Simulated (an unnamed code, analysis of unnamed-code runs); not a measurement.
## Cr_Al (0) in a 96-atom cell of AlN (P6_3mc)

How does the lattice of AlN (P6_3mc) respond to Cr_Al at charge 0, and which states lie at the filling edge? The model is a cell of 96 host atoms with 1 Al taken out and 1 Cr put in.

Main program and level: unnamed code; plane-wave PAW DFT, LDA; relaxation and single points of a defect supercell.

## 1. The starting structure

The cell holds 96 atoms: 47 Al, 48 N and 1 Cr. Cell: a = 10.700 Å, b = 10.700 Å, c = 9.887 Å, α = 90.0°, β = 90.0°, γ = 120.0°. It derives from AlN (space group P6_3mc). Nearest the centre at fractional (0.667, 0.667, 0.499): Cr77 at 0.00 Å, N82 at 1.88 Å, N83 at 1.88 Å, N84 at 1.88 Å, N92 at 1.89 Å, Al86 at 3.05 Å, Al85 at 3.05 Å, Al73 at 3.05 Å.

The host's dielectric constants go in as inputs: (4.50, 4.50, 4.73) for the electrons alone, (8.21, 8.21, 9.77) with the ions, from a response run on this crystal (DFPT, PBEsol) at that run's own cell.

The cell's shortest repeat is 9.9 Å.

The total moment is held at 3 μB.

## 2. Geometry, LDA

Random displacements of about 0.05 Å break the site symmetry at the start, so that the relaxation can reach a distorted minimum if there is one. Forces are taken at the zone centre alone. The moment is locked at 3 μB to get this spin state; other moments, where tried, are runs of their own.

Contents of q0_M3.relax_smeared/input.yaml:

```yaml
crystal:
  lattice:
    - [9.26631342, 5.34990855, 0.0]
    - [-9.26631342, 5.34990855, 0.0]
    - [0.0, 0.0, 9.8865429]
  atoms:
    - { symbol: Al, position: [0.0, 0.16666667, 0.24850377] }
    - { symbol: Al, position: [0.16666667, 0.0, 0.24850377] }
    - { symbol: Al, position: [0.33333333, 0.33333333, 0.24850377] }
    - { symbol: Al, position: [0.0, 0.33333333, 0.49850377] }
    - { symbol: Al, position: [0.16666667, 0.16666667, 0.49850377] }
    - { symbol: Al, position: [0.33333333, 0.0, 0.49850377] }
    - { symbol: "N", position: [0.0, 0.33333333, 0.18949623] }
    - { symbol: "N", position: [0.16666667, 0.16666667, 0.18949623] }
    - { symbol: "N", position: [0.33333333, 0.0, 0.18949623] }
    - { symbol: "N", position: [0.0, 0.16666667, 0.43949623] }
    - { symbol: "N", position: [0.16666667, 0.0, 0.43949623] }
    - { symbol: "N", position: [0.33333333, 0.33333333, 0.43949623] }
    - { symbol: Al, position: [0.0, 0.16666667, 0.74850377] }
    - { symbol: Al, position: [0.16666667, 0.0, 0.74850377] }
    - { symbol: Al, position: [0.33333333, 0.33333333, 0.74850377] }
    - { symbol: Al, position: [0.0, 0.33333333, 0.99850377] }
    - { symbol: Al, position: [0.16666667, 0.16666667, 0.99850377] }
    - { symbol: Al, position: [0.33333333, 0.0, 0.99850377] }
    - { symbol: "N", position: [0.0, 0.33333333, 0.68949623] }
    - { symbol: "N", position: [0.16666667, 0.16666667, 0.68949623] }
    - { symbol: "N", position: [0.33333333, 0.0, 0.68949623] }
    - { symbol: "N", position: [0.0, 0.16666667, 0.93949623] }
    - { symbol: "N", position: [0.16666667, 0.0, 0.93949623] }
    - { symbol: "N", position: [0.33333333, 0.33333333, 0.93949623] }
    - { symbol: Al, position: [0.0, 0.66666667, 0.24850377] }
    - { symbol: Al, position: [0.16666667, 0.5, 0.24850377] }
    - { symbol: Al, position: [0.33333333, 0.83333333, 0.24850377] }
    - { symbol: Al, position: [0.0, 0.83333333, 0.49850377] }
    - { symbol: Al, position: [0.16666667, 0.66666667, 0.49850377] }
    - { symbol: Al, position: [0.33333333, 0.5, 0.49850377] }
    - { symbol: "N", position: [0.0, 0.83333333, 0.18949623] }
    - { symbol: "N", position: [0.16666667, 0.66666667, 0.18949623] }
    - { symbol: "N", position: [0.33333333, 0.5, 0.18949623] }
    - { symbol: "N", position: [0.0, 0.66666667, 0.43949623] }
    - { symbol: "N", position: [0.16666667, 0.5, 0.43949623] }
    - { symbol: "N", position: [0.33333333, 0.83333333, 0.43949623] }
    - { symbol: Al, position: [0.0, 0.66666667, 0.74850377] }
    - { symbol: Al, position: [0.16666667, 0.5, 0.74850377] }
    - { symbol: Al, position: [0.33333333, 0.83333333, 0.74850377] }
    - { symbol: Al, position: [0.0, 0.83333333, 0.99850377] }
    - { symbol: Al, position: [0.16666667, 0.66666667, 0.99850377] }
    - { symbol: Al, position: [0.33333333, 0.5, 0.99850377] }
    - { symbol: "N", position: [0.0, 0.83333333, 0.68949623] }
    - { symbol: "N", position: [0.16666667, 0.66666667, 0.68949623] }
    - { symbol: "N", position: [0.33333333, 0.5, 0.68949623] }
    - { symbol: "N", position: [0.0, 0.66666667, 0.93949623] }
    - { symbol: "N", position: [0.16666667, 0.5, 0.93949623] }
    - { symbol: "N", position: [0.33333333, 0.83333333, 0.93949623] }
    - { symbol: Al, position: [0.5, 0.16666667, 0.24850377] }
    - { symbol: Al, position: [0.66666667, 0.0, 0.24850377] }
    - { symbol: Al, position: [0.83333333, 0.33333333, 0.24850377] }
    - { symbol: Al, position: [0.5, 0.33333333, 0.49850377] }
    - { symbol: Al, position: [0.66666667, 0.16666667, 0.49850377] }
    - { symbol: Al, position: [0.83333333, 0.0, 0.49850377] }
    - { symbol: "N", position: [0.5, 0.33333333, 0.18949623] }
    - { symbol: "N", position: [0.66666667, 0.16666667, 0.18949623] }
    - { symbol: "N", position: [0.83333333, 0.0, 0.18949623] }
    - { symbol: "N", position: [0.5, 0.16666667, 0.43949623] }
    - { symbol: "N", position: [0.66666667, 0.0, 0.43949623] }
    - { symbol: "N", position: [0.83333333, 0.33333333, 0.43949623] }
    - { symbol: Al, position: [0.5, 0.16666667, 0.74850377] }
    - { symbol: Al, position: [0.66666667, 0.0, 0.74850377] }
    - { symbol: Al, position: [0.83333333, 0.33333333, 0.74850377] }
    - { symbol: Al, position: [0.5, 0.33333333, 0.99850377] }
    - { symbol: Al, position: [0.66666667, 0.16666667, 0.99850377] }
    - { symbol: Al, position: [0.83333333, 0.0, 0.99850377] }
    - { symbol: "N", position: [0.5, 0.33333333, 0.68949623] }
    - { symbol: "N", position: [0.66666667, 0.16666667, 0.68949623] }
    - { symbol: "N", position: [0.83333333, 0.0, 0.68949623] }
    - { symbol: "N", position: [0.5, 0.16666667, 0.93949623] }
    - { symbol: "N", position: [0.66666667, 0.0, 0.93949623] }
    - { symbol: "N", position: [0.83333333, 0.33333333, 0.93949623] }
    - { symbol: Al, position: [0.5, 0.66666667, 0.24850377] }
    - { symbol: Al, position: [0.66666667, 0.5, 0.24850377] }
    - { symbol: Al, position: [0.83333333, 0.83333333, 0.24850377] }
    - { symbol: Al, position: [0.5, 0.83333333, 0.49850377] }
    - { symbol: Cr, position: [0.66666667, 0.66666667, 0.49850377], spin: 3.0 }
    - { symbol: Al, position: [0.83333333, 0.5, 0.49850377] }
    - { symbol: "N", position: [0.5, 0.83333333, 0.18949623] }
    - { symbol: "N", position: [0.66666667, 0.66666667, 0.18949623] }
    - { symbol: "N", position: [0.83333333, 0.5, 0.18949623] }
    - { symbol: "N", position: [0.5, 0.66666667, 0.43949623] }
    - { symbol: "N", position: [0.66666667, 0.5, 0.43949623] }
    - { symbol: "N", position: [0.83333333, 0.83333333, 0.43949623] }
    - { symbol: Al, position: [0.5, 0.66666667, 0.74850377] }
    - { symbol: Al, position: [0.66666667, 0.5, 0.74850377] }
    - { symbol: Al, position: [0.83333333, 0.83333333, 0.74850377] }
    - { symbol: Al, position: [0.5, 0.83333333, 0.99850377] }
    - { symbol: Al, position: [0.66666667, 0.66666667, 0.99850377] }
    - { symbol: Al, position: [0.83333333, 0.5, 0.99850377] }
    - { symbol: "N", position: [0.5, 0.83333333, 0.68949623] }
    - { symbol: "N", position: [0.66666667, 0.66666667, 0.68949623] }
    - { symbol: "N", position: [0.83333333, 0.5, 0.68949623] }
    - { symbol: "N", position: [0.5, 0.66666667, 0.93949623] }
    - { symbol: "N", position: [0.66666667, 0.5, 0.93949623] }
    - { symbol: "N", position: [0.83333333, 0.83333333, 0.93949623] }
  host:
    repeats: [2, 2, 2]
    atoms:
      - { symbol: Al, position: [0.0, 0.33333333, 0.49700755] }
      - { symbol: Al, position: [0.33333333, 0.0, 0.49700755] }
      # ... 10 more atoms of the perfect host
basis:
  ecutwfc: 420
  xc_grid: 2
hamiltonian:
  xc: lda
kpoints:
  mp_grid: { grid: [1, 1, 1] }
magnetization:
  spin_polarized: true
  initial_magnetization: 3
  spin_locking: { lock_magnetization: hard }
scf:
  occupations: { method: fermi_dirac, width: 0.01 }
  max_iter: 100
output:
  forces: true
  charged_corrections:
    epsilon: [4.5, 4.5, 4.73]
    static_epsilon: [8.21, 8.21, 9.77]
    defect_position: [0.666667, 0.666667, 0.4985]
relax:
  f_tol: 0.01
  max_steps: 80
  random_displacement: { amplitude: 0.05, seed: 7 }
checkpoint:
  write: "../q0_M3.relax_smeared.run"
  compress: false
  write_wavefunctions: true
  write_every: 100000
```

On the command line:

```console
$ dft run input.yaml --threads 4 --pin off --max-ram 7536MiB --backend cpu --events-out ev --progress --plain --runs-dir out
```

Numbers of over 12 decimals in the logs are rounded to 6 here.

Output:

```text
[... repeated set-up lines and file paths are left out, and long positions are rounded to six places ...]
Engine: dft, aarch64-unknown-linux-gnu
Pseudopotentials: kind: paw
Pseudopotential: Al, paw, valence charge 3, recommended cutoff 420 eV (normal), Al.paw
Pseudopotential: N, paw, valence charge 5, recommended cutoff 420 eV (normal), N.paw
Pseudopotential: Cr, paw, valence charge 14, recommended cutoff 420 eV (normal), Cr.paw
Functional definition: SPW92
  exchange = slater_x
  correlation = pw_c
Crystal: 96 atoms, lattice volume = 980.230 Å³
Basis set: ecut = 420 eV, 19239 PW (Γ), exchange–correlation on 144×144×144 points (8 copies of the dense FFT grid, shifted against one another)
Bands: 295, of which v1, the nominal top of the filled ones, is band 198 counted from 1 (197 counted from 0)
Symmetry: 1 space group operations
k-points: 1
Non-local potential: Al, projectors of the file, l = 0: 2, l = 1: 2, l = 2: 1
Non-local potential: N, projectors of the file, l = 0: 2, l = 1: 2, l = 2: 1
Non-local potential: Cr, projectors of the file, l = 0: 3, l = 1: 2, l = 2: 3, l = 3: 1
PAW form: soft (Blöchl's): semilocal exchange-correlation on the pseudo side does not see the compensation charge
PAW frozen core: Al, regenerated for the run's functional, and the local potential with it (the file was generated under x = pbe(κ = 0.804, μ = 0.219515), c = pbe(β = 0.066725))
PAW frozen core: N, regenerated for the run's functional, and the local potential with it (the file was generated under x = pbe(κ = 0.804, μ = 0.219515), c = pbe(β = 0.066725))
PAW frozen core: Cr, regenerated for the run's functional, and the local potential with it (the file was generated under x = pbe(κ = 0.804, μ = 0.219515), c = pbe(β = 0.066725))
PAW one-centre angular grid: Al, 110 points (default); XC on 64 Gauss nodes
PAW one-centre angular grid: N, 110 points (default); XC on 64 Gauss nodes
PAW one-centre angular grid: Cr, 590 points (default); XC on 64 Gauss nodes
Initial density: superposition of atomic densities (chi_scale 0.1, normalization cell, long waves kept (reshape's long-wave potential 0.28 eV rms))
Starting moments: Σ|m| = 3 μB on 1 of 96 sites
Initial wavefunctions: pseudopotential atomic-orbital guess
Functional: x = slater, c = lda
SCF iter   1: F=—  HF=-45588.664909 eV  |F-HF|=—  |Δ(HF+E_count)|=         —  Δρ=6.88e-2 (↑6.88e-2 ↓6.87e-2)  dr2=2.24e2  dr2_m=3.24e-1  M=3.000 μB ∫|m|=3.178 μB  β_m=0.30  ethr=3.10e-3  ⟨swp⟩=6.0  Hψ=2539  notcnv=0  defer=45
preconditioner: auto → Resta (q_TF=auto, 2.345 Å⁻¹)  ε∞=3.7  [insulator: Δε(μ)=0.047 eV  Ē_g=14.102 eV  σ=0.010 eV  W_gap=0.83  n_scr=210 (ndim 8)  ℏωp=23.3 eV  f_vac=0.000  D(μ)=15.89/eV (n_scr^D=70)  ε∞_Penn≈3.7]
spin=Collinear: Resta preconditioning applied to the charge; magnetization (m = ρ↑ − ρ↓) channel mixes plain (no charge-response kernel on spin).
SCF iter   2: F=—  HF=-45533.819240 eV  |F-HF|=—  |Δ(HF+E_count)|=    5.48e1  Δρ=3.33e-2 (↑3.33e-2 ↓3.33e-2)  dr2=5.36e1  dr2_m=2.37e-1  M=3.000 μB ∫|m|=3.142 μB  β_m=0.43  ethr=3.10e-3  ⟨swp⟩=2.5  Hψ=1089  notcnv=0  defer=178
SCF iter   3: F=—  HF=-45517.411283 eV  |F-HF|=—  |Δ(HF+E_count)|=    1.64e1  Δρ=1.68e-2 (↑1.68e-2 ↓1.35e-2)  dr2=4.67e0  dr2_m=2.43e-1  M=3.000 μB ∫|m|=3.165 μB  β_m=0.56  ethr=3.10e-3  ⟨swp⟩=3.0  Hψ=830  notcnv=0  defer=178
SCF iter   4: F=—  HF=-45516.375851 eV  |F-HF|=—  |Δ(HF+E_count)|=    1.04e0  Δρ=1.12e-2 (↑1.12e-2 ↓6.76e-3)  dr2=2.08e0  dr2_m=1.57e-1  M=3.000 μB ∫|m|=3.186 μB  β_m=0.52  ethr=1.18e-3  ⟨swp⟩=2.5  Hψ=1095  notcnv=0  defer=178
SCF iter   5: F=—  HF=-45516.036196 eV  |F-HF|=—  |Δ(HF+E_count)|=   3.40e-1  Δρ=5.07e-3 (↑5.07e-3 ↓2.09e-3)  dr2=4.04e-1  dr2_m=3.49e-2  M=3.000 μB ∫|m|=3.124 μB  β_m=0.40  ethr=5.26e-4  ⟨swp⟩=3.0  Hψ=961  notcnv=0  defer=178
SCF iter   6: F=—  HF=-45515.984626 eV  |F-HF|=—  |Δ(HF+E_count)|=   5.16e-2  Δρ=1.32e-3 (↑1.32e-3 ↓8.40e-4)  dr2=2.27e-2  dr2_m=2.20e-3  M=3.000 μB ∫|m|=3.125 μB  β_m=0.70  ethr=1.02e-4  ⟨swp⟩=3.0  Hψ=960  notcnv=0  defer=178
SCF iter   7: F=—  HF=-45515.986885 eV  |F-HF|=—  |Δ(HF+E_count)|=   2.26e-3  Δρ=1.82e-3 (↑1.82e-3 ↓3.08e-4)  dr2=1.47e-2  dr2_m=7.31e-3  M=3.000 μB ∫|m|=3.133 μB  β_m=0.70  ethr=5.74e-6  ⟨swp⟩=2.0  Hψ=962  notcnv=0  defer=178
SCF iter   8: F=—  HF=-45515.986390 eV  |F-HF|=—  |Δ(HF+E_count)|=   4.95e-4  Δρ=6.28e-4 (↑6.28e-4 ↓1.81e-4)  dr2=3.08e-3  dr2_m=8.13e-4  M=3.000 μB ∫|m|=3.129 μB  β_m=0.69  ethr=3.72e-6  ⟨swp⟩=2.5  Hψ=816  notcnv=0  defer=178
SCF iter   9: F=—  HF=-45515.986087 eV  |F-HF|=—  |Δ(HF+E_count)|=   3.03e-4  Δρ=7.92e-5 (↑7.92e-5 ↓5.24e-5)  dr2=1.03e-4  dr2_m=1.00e-5  M=3.000 μB ∫|m|=3.127 μB  β_m=0.69  ethr=7.81e-7  ⟨swp⟩=2.0  Hψ=771  notcnv=0  defer=178
SCF iter  10: F=—  HF=-45515.987129 eV  |F-HF|=—  |Δ(HF+E_count)|=   1.04e-3  Δρ=1.03e-4 (↑1.03e-4 ↓1.42e-5)  dr2=5.00e-5  dr2_m=2.37e-5  M=3.000 μB ∫|m|=3.128 μB  β_m=0.64  ethr=2.61e-8  ⟨swp⟩=2.0  Hψ=806  notcnv=0  defer=178
SCF iter  11: F=—  HF=-45515.987127 eV  |F-HF|=—  |Δ(HF+E_count)|=   1.99e-6  Δρ=6.85e-5 (↑6.85e-5 ↓7.78e-6)  dr2=2.16e-5  dr2_m=1.03e-5  M=3.000 μB ∫|m|=3.127 μB  β_m=0.52  ethr=1.27e-8  ⟨swp⟩=2.0  Hψ=530  notcnv=0  defer=178
[...]
relax step   4: F+E_penalty+E_count = -45518.74866466 eV  Δ(F+E_penalty+E_count) = -5.783e-3 eV  max|allowed force component| = 7.843e-2 eV/Å  Δτ_max = 0.0112 Å  (10 SCF iters, dr2 threshold 1.71e-6 eV, accepted)
relax step   5: F+E_penalty+E_count = -45518.75030553 eV  Δ(F+E_penalty+E_count) = -1.641e-3 eV  max|allowed force component| = 9.048e-2 eV/Å  Δτ_max = 0.0232 Å  (9 SCF iters, dr2 threshold 3.84e-7 eV, accepted)
relax step   6: F+E_penalty+E_count = -45518.75116684 eV  Δ(F+E_penalty+E_count) = -8.613e-4 eV  max|allowed force component| = 3.147e-2 eV/Å  Δτ_max = 0.0093 Å  (7 SCF iters, dr2 threshold 1.84e-6 eV, accepted)
relax step   7: F+E_penalty+E_count = -45518.75159688 eV  Δ(F+E_penalty+E_count) = -4.300e-4 eV  max|allowed force component| = 3.788e-2 eV/Å  Δτ_max = 0.0052 Å  (9 SCF iters, dr2 threshold 1.20e-7 eV, accepted)
relax step   8: F+E_penalty+E_count = -45518.75198260 eV  Δ(F+E_penalty+E_count) = -3.857e-4 eV  max|allowed force component| = 3.908e-2 eV/Å  Δτ_max = 0.0071 Å  (8 SCF iters, dr2 threshold 1.74e-7 eV, accepted)
relax step   9: F+E_penalty+E_count = -45518.75238480 eV  Δ(F+E_penalty+E_count) = -4.022e-4 eV  max|allowed force component| = 4.124e-2 eV/Å  Δτ_max = 0.0061 Å  (7 SCF iters, dr2 threshold 1.53e-6 eV, accepted)
relax step  10: F+E_penalty+E_count = -45518.75018282 eV  Δ(F+E_penalty+E_count) = +2.202e-3 eV  max|allowed force component| = 7.707e-2 eV/Å  Δτ_max = 0.0216 Å  (8 SCF iters, dr2 threshold 1.70e-6 eV, rejected (line search))
relax step  11: F+E_penalty+E_count = -45518.75266331 eV  Δ(F+E_penalty+E_count) = -2.785e-4 eV  max|allowed force component| = 1.816e-2 eV/Å  Δτ_max = 0.0105 Å  (9 SCF iters, accepted)
relax step  12: F+E_penalty+E_count = -45518.75269622 eV  Δ(F+E_penalty+E_count) = -3.291e-5 eV  max|allowed force component| = 1.511e-2 eV/Å  Δτ_max = 0.0038 Å  (7 SCF iters, accepted)
[...]
relax step  13: F+E_penalty+E_count = -45518.75278384 eV  Δ(F+E_penalty+E_count) = -8.762e-5 eV  max|allowed force component| = 3.601e-3 eV/Å  Δτ_max = 0.0029 Å  (7 SCF iters, accepted)
NSCF: frozen V_eff on 1 k-points
the band table was solved once a step of the walk had ended and its energy, with any forces and stress, was formed, with the checks that follow a solve (2692 applications of the Hamiltonian). They found nothing against the state; [...]
SCF converged after 7 iterations
Stability checked in part: among states of this total moment the steps that led to this state did not find it unstable. No probe was made; neither looks for a lower state of another moment (fixed_total_moment; see scf.lower_state_search)
Magnetization: 3.0000 μB (199.0000 up, 196.0000 down)
Absolute magnetization: 3.1919 μB (∫|ρ↑−ρ↓|, with the PAW one-centre terms)
Spin contamination: 0.0344 ħ² per cell (⟨S²⟩ above its minimum at these occupations)
Per-site moments (μB) at R_I (Å): [(3.3520083157186646e-5, 0.773736), (3.3297089328133123e-5, 0.773675), (6.434536376362082e-5, 0.773303), [... 93 left out ...]
Free energy (F): -45518.752784 eV
Harris-Foulkes:  -45518.752784 eV  (|F-HF|=1.55e-8)
Internal energy: -45518.749839 eV  (E = F + TS)
E sigma→0 (E₀):  -45518.751311 eV
Entropy (-TS):   -0.002945 eV (-0.031 meV/atom)
Fermi energy:    9.954695 (↑ 9.954695, ↓ 9.035145) eV
--- Per-component energies (eV) ---
  E_band       = 449.828100
  E_kinetic    = 7986.358561
  E_local      = -13328.860014  (includes V_loc(G=0)·N_el)
  E_nonlocal   = 2842.924593
  E_hartree    = 4849.979850
  E_xc         = -4936.411342
  E_vxc        = -5323.308593  (∫ρ·V_xc dr)
  E_paw        = -27680.759010  (= ΣΔE_a)
  E_vpaw       = -1427.252781  (= ΣTr[D̂ρ^β])
  E_aug_tail   = 0.004735  (compensation charges beyond the density's cutoff)
  E_ewald      = -15258.813128
  E_core_change = 6.825916  (= ΣΔE_core)
  E_smearing   = -0.002945  (= −TS)
  E_closure    = -0.000000  (closes the sum)
  Σ components = -45518.752784   (vs F -45518.752784, Δ=0.00e0)
--- Forces (eV/Å), atoms counted from 1 ---
  atom   1  Al     0.00028783     0.00079834    -0.00046282
  atom   2  Al    -0.00156321    -0.00056839     0.00009304
  [... 70 atoms left out ...]
  atom  73  Al     0.00101686     0.00065136     0.00124477
  atom  74  Al     0.00180088     0.00000763    -0.00108394
  atom  75  Al     0.00028024     0.00188389    -0.00135517
  [... 1 atom left out ...]
  atom  77  Cr     0.00280923     0.00205211    -0.00039947
  [... 4 atoms left out ...]
  atom  82  N     -0.00119411     0.00360101    -0.00076908
  atom  83  N     -0.00181234     0.00065591     0.00155800
  atom  84  N     -0.00312720    -0.00328991     0.00006807
  atom  85  Al     0.00182899    -0.00124484    -0.00117955
  [... 1 atom left out ...]
  atom  87  Al     0.00087775     0.00033816     0.00027912
  [... 4 atoms left out ...]
  atom  92  N     -0.00175483    -0.00041408    -0.00030332
  [... 4 atoms left out ...]
  max |Σ_I F_I| component: 1.27e-5 eV/Å
--- Band table (eV) ---
  k-point 0 ↑: bands = ["-62.8748", "-34.7547", "-34.5642", "-34.4815", [... 287 left out ...] "17.5072", "17.5515", "17.5804", "17.8057"]
  k-point 0 ↓: bands = ["-60.3119", "-32.4583", "-32.0311", "-31.8602", [... 287 left out ...] "17.5245", "17.5624", "17.5919", "17.8432"]
--- Relaxed structure (13 steps of the walk, 12 accepted, 0 SCFs on fresh bases) ---
  F+E_penalty+E_count = -45518.75278384 eV   max|allowed force component| = 3.601e-3 eV/Å
  atoms:
    - { symbol: Al, position: [-0.000101, 0.166574, 0.248710] }
    - { symbol: Al, position: [0.166986, -0.000500, 0.248714] }
    [... 70 atoms left out ...]
    - { symbol: Al, position: [0.498297, 0.665260, 0.247363] }
    - { symbol: Al, position: [0.665672, 0.497926, 0.247357] }
    - { symbol: Al, position: [0.835137, 0.834721, 0.248613] }
    [... 1 atom left out ...]
    - { symbol: Cr, position: [0.668427, 0.668055, 0.493593] }
    [... 4 atoms left out ...]
    - { symbol: N, position: [0.493244, 0.663015, 0.437842] }
    - { symbol: N, position: [0.663471, 0.492923, 0.437825] }
    - { symbol: N, position: [0.842060, 0.841608, 0.439993] }
    - { symbol: Al, position: [0.499916, 0.666060, 0.747450] }
    [... 1 atom left out ...]
    - { symbol: Al, position: [0.835170, 0.834767, 0.748239] }
    [... 4 atoms left out ...]
    - { symbol: N, position: [0.668626, 0.668234, 0.689518] }
    [... 4 atoms left out ...]
```

Elapsed: 3 min, on 4 threads of Arm Neoverse V1, shared host; peak memory 1.8 GiB; 12 min of CPU time.

The steps of the relaxation:

```
step  energy less that of the first step (eV)  largest force component (eV/Å)
   1                                   0.0000                          2.1046
   2                                  -1.9699                          1.0913
   3                                  -2.7558                          0.1656
   4                                  -2.7615                          0.0784
   5                                  -2.7632                          0.0905
   6                                  -2.7640                          0.0315
   7                                  -2.7645                          0.0379
   8                                  -2.7649                          0.0391
   9                                  -2.7653                          0.0412
  10                                  -2.7631                          0.0771
  11                                  -2.7655                          0.0182
  12                                  -2.7656                          0.0151
  13                                  -2.7657                          0.0036
```

Relaxation step 10 was tried and not accepted.

The atoms that moved most (Å, from the sites as typed, ahead of the random displacement, the mean shift of all atoms taken out):

```
atom      dx      dy      dz  length
 N84   0.000   0.093   0.005   0.093
 N82  -0.032  -0.054  -0.016   0.065
 N83   0.032  -0.053  -0.016   0.064
Cr77   0.000   0.019  -0.048   0.052
Al28   0.015   0.021   0.013   0.029
Al54  -0.014   0.021   0.013   0.029
Al30   0.006  -0.024   0.006   0.025
Al52  -0.006  -0.023   0.006   0.025
```

The largest force component ends at 0.0036 eV/Å, within the tolerance of 0.01 eV/Å. The energy fell by 2.77 eV, counted from the randomly displaced start.

Neighbours of Cr77 at the end:

```
atom  distance (Å)
 N83         1.928
 N82         1.928
 N84         1.932
 N92         1.937
 N80         2.983
Al75         3.008
Al73         3.031
Al74         3.031
Al86         3.084
Al85         3.084
Al87         3.086
Al76         3.089
Al78         3.089
```

(Part 1 of 2 ends here.)

[Logs are printed without paths, hosts, clocks, repeated set-up lines and the standing remarks that a program may print on its own settings, such as how far it seeks lower states.]

[Hosts, paths, dates, database ids (printed as entryN), source tags and the programs' standing remarks are cut or masked in the printed files.]

[A defect's name tells the site on which it was built; relaxed atoms can leave that site.]

[For some hosts the program warned that the k-mesh of the response run may be too coarse for force constants and the static dielectric constant; such warnings are not shown here.]
